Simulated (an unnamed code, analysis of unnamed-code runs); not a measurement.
# V_O-V_O (F2 centre) in Al2O3 (R-3c), charge +2, part 2 of 2

Wanted: the geometry of V_O-V_O (F2 centre) at charge +2 in Al2O3 (R-3c), and the states that it brings. We take a cell of 80 host atoms with 2 O taken out.

unnamed code; plane-wave PAW DFT, LDA; relaxation and single points of a defect supercell at fixed charge in a uniform background.

So far: Set-up; Geometry, LDA.

## (3) Single point on the relaxed structure

Level of this step: plane-wave PAW DFT, LDA; single point of a charged defect supercell on the structure relaxed with LDA (unnamed code).

This run also reports how far each state near the gap is spread.

The input, qp2.point/input.yaml:

```yaml
crystal:
  checkpoint: "../qp2.relax_smeared.run"
  host: checkpoint
total_charge: 2
basis:
  ecutwfc: 420
  xc_grid: 2
hamiltonian:
  xc: lda
kpoints:
  mp_grid: { grid: [1, 1, 1] }
scf:
  occupations: { method: fermi_dirac, width: 0.01 }
  max_iter: 60
output:
  forces: true
  eigenvalues: true
  charged_corrections:
    epsilon: [3.26, 3.26, 3.22]
    static_epsilon: [9.13, 9.13, 11.02]
    defect_position: [0.451464, 0.298536, 0.875]
  eigenstates: { localisation: true }
  populations: true
checkpoint:
  write: "../qp2.point.run"
  compress: false
  write_wavefunctions: false
  write_every: 100000
```

Launch:

```console
$ dft run input.yaml --threads 4 --pin off --max-ram 14131MiB --backend cpu --events-out ev --progress --plain --runs-dir out
```

Numbers of over 12 decimals in the logs are rounded to 6 here.

The program printed:

```text
[...]
crystal.checkpoint: the structure is that of <dir>, a `relax` run, at its step 6: its result, under lda at a charge of 2 e; 78 atoms read, 0 with a starting moment; no density is read with it (checkpoint.read); crystal.structure_sha256 for this input is
[...]
Crystal: 78 atoms, lattice volume = 665.870 Å³
Basis set: ecut = 420 eV, 12965 PW (Γ), exchange–correlation on 144×144×144 points (8 copies of the dense FFT grid, shifted against one another)
Bands: 263, of which v1, the nominal top of the filled ones, is band 185 counted from 1 (184 counted from 0)
Symmetry: 1 space group operations
[...]
k-points: 1
[...]
SCF iter   1: F=—  HF=-42101.071244 eV  |F-HF|=—  |Δ(HF+E_count)|=         —  Δρ=7.36e-3  dr2=1.35e0  ethr=1.77e-3  ⟨swp⟩=6.0  Hψ=1162  notcnv=0  defer=60
[...]
SCF iter   9: F=-42100.569265 eV  HF=-42100.569265 eV  |F-HF|=7.47e-9  |Δ(HF+E_count)|=   5.75e-8  Δρ=1.76e-6  dr2=1.68e-8  ethr=2.70e-11  ⟨swp⟩=17.0  Hψ=1689  notcnv=0
SCF 1 converged in 9 iterations: F = -42100.569265 eV  dr2 = 1.68e-8
[...]
SCF converged after 9 iterations
Free energy (F): -42100.569265 eV
[...]
Internal energy: -42100.569265 eV  (E = F + TS)
E sigma→0 (E₀):  -42100.569265 eV
Fermi energy:    10.273232 eV
[...]
--- Forces (eV/Å), atoms counted from 1 ---
  atom   1  Al    -0.00039752    -0.00042336    -0.00009775
  atom   2  Al    -0.00137407    -0.00091187    -0.00028145
  [... 7 atoms left out ...]
  atom  10  Al    -0.00077401    -0.00342330     0.00035079
  [... 1 atom left out ...]
  atom  12  Al    -0.00179686    -0.00004263    -0.00060449
  [... 3 atoms left out ...]
  atom  16  O      0.00050276     0.00002045    -0.00039457
  atom  17  O     -0.00018707    -0.00013201     0.00115481
  [... 19 atoms left out ...]
  atom  37  O      0.00078400     0.00042589    -0.00021559
  atom  38  O      0.00152559     0.00099863    -0.00055201
  [... 4 atoms left out ...]
  atom  43  Al    -0.00028326    -0.00101717     0.00097100
  [... 7 atoms left out ...]
  atom  51  Al     0.00250624     0.00077736    -0.00159827
  [... 4 atoms left out ...]
  atom  56  O      0.00040883     0.00113137     0.00005350
  [... 1 atom left out ...]
  atom  58  O     -0.00012698     0.00053354    -0.00004820
  [... 20 atoms left out ...]
  max |Σ_I F_I| component: 8.05e-6 eV/Å
[...]
F Makov-Payne    = n/a  (the rows are of the electrons' constant alone; dft place-levels tells what screens the charge)
[...]
--- Band table (eV) ---
[...]
--- Löwdin populations: 78 sites ---
  site symbol       q [e]
     0     Al      1.7247
     1     Al      1.7541
  [... 7 atoms left out ...]
     9     Al      1.9280
  [... 1 atom left out ...]
    11     Al      1.9280
  [... 3 atoms left out ...]
    15      O      6.7555
    16      O      6.7683
  [... 19 atoms left out ...]
    36      O      6.7555
    37      O      6.7693
  [... 4 atoms left out ...]
    42     Al      1.7849
  [... 7 atoms left out ...]
    50     Al      1.7854
  [... 4 atoms left out ...]
    55      O      6.7683
  [... 1 atom left out ...]
    57      O      6.7685
  [... 20 atoms left out ...]
  spilling = 0.008163 (of n_electrons = 370.000000)
```

The job ended after 7 s (4 threads of Arm Neoverse V1, shared host; peak memory 0.82 GiB).

Reading the cycles: dr2 is the Hartree energy of the density residual (eV), the measure of convergence; HF is the Harris–Foulkes estimate of the energy, which meets the free energy F at convergence.

States next to the filling edge at the first k-point, on the run's own zero (eigenstates.tsv). The participation number counts the atoms that a state is spread over, of 78; bands count from 0.

```
spin  band  energy (eV)  occupation  participation  largest share on  share
both   179        7.179        2.00           28.1               O27   0.09
both   180        7.193        2.00           26.2               O34   0.09
both   181        7.332        2.00           38.8               O28   0.06
both   182        7.348        2.00           42.4               O28   0.04
both   183        7.386        2.00           38.9               O39   0.05
both   184        9.465        2.00           11.8              Al10   0.16
both   185       11.082        0.00           14.2               Al2   0.11
both   186       13.748        0.00           22.0              Al72   0.11
both   187       14.486        0.00           32.7              Al72   0.10
both   188       14.611        0.00           14.6              Al10   0.14
both   189       14.704        0.00           16.8              Al43   0.14
```

Under LDA at the zone centre alone, the highest filled state is spread over 12 of 78 atoms, and the lowest empty one, 1.62 eV above it, is spread over 14 of 78 atoms.

Valence electrons by atom (Löwdin), nearest atoms first, with the excess over far atoms of the same element, which can also hold differences between inequivalent host sites (the log counts sites from 0):

```
atom  distance from the centre (Å)  electrons  excess
Al10                          1.58      1.928   0.203
Al12                          1.59      1.928   0.203
 O38                          2.12      6.769   0.002
 O56                          2.32      6.768   0.001
 O17                          2.32      6.768   0.001
Al43                          2.37      1.785   0.060
Al51                          2.37      1.785   0.060
 O58                          2.58      6.769   0.001
```

From the caveats of place-levels on the LDA run of this state at the zone centre alone, each cut to its opening words:

- charge +2: it parts from the run at its places by a charge that spreads by about 2 Å along one vector (1.4 Å or more is wide), by its potential at epsilon [3.26, 3.26, [...]
- charge +2: its only k-point is the zone centre, where a defect's energies can be off by tenths of an eV or more
- charge +2: its displacements don't fall off away from the defect: farther atoms stand 0.014 Å off the host's places

## (4) Summary of results

```yaml
charge: +2
total_moment: none, the run has no spin polarisation
energy_gained_in_the_first_finished_relaxation_of_this_state_as_set_up: 3.95 eV, from the randomly displaced start
largest_displacement_from_the_ideal_sites: 0.20 Å
atoms_nearest_to_the_centre: Al 1.58, Al 1.59, O 2.12, O 2.32, O 2.32, Al 2.37, Al 2.37 Å
highest_filled_state_at_the_first_k_point: spread over 12 of 78 atoms
lowest_empty_state_at_the_first_k_point: 1.62 eV above it, spread over 14 of 78 atoms
```

At charge +2 the cell relaxes by 3.95 eV from its start (a figure that depends in part on that start) in its first finished relaxation; after the last one (LDA) atoms stand up to 0.20 Å from the ideal sites; at the first k-point the highest filled state is spread over 12 of 78 atoms and the lowest empty one lies 1.62 eV above it. place-levels (LDA) holds charge +2 at 0 μB, and puts (+2/+1) at 2.70 eV above the valence top, with a gap of 6.42 eV. The energy fell by 3.954 eV from the randomly displaced start; against the sites as typed, Al2 ends farthest off, by 0.20 Å, once the mean shift is taken out. Against a neutral run at the same places, place-levels reads the difference in charge as wide (1.98 Å where it is widest against the cell, wide from 1.35 Å); the carrier so read can be that of either run. Limits: sampling at the zone centre alone can move energies of charged and open-shell states by tenths of an eV or more in cells of this size; LDA makes the gap too small and tends to spread out bound carriers.

[Logs are printed without paths, hosts, clocks, repeated set-up lines and the standing remarks that a program may print on its own settings, such as how far it seeks lower states.]

[Hosts, paths, dates, database ids (printed as entryN), source tags and the programs' standing remarks are cut or masked in the printed files.]

[A defect's name tells the site on which it was built; relaxed atoms can leave that site.]

[For some hosts the program warned that the k-mesh of the response run may be too coarse for force constants and the static dielectric constant; such warnings are not shown here.]
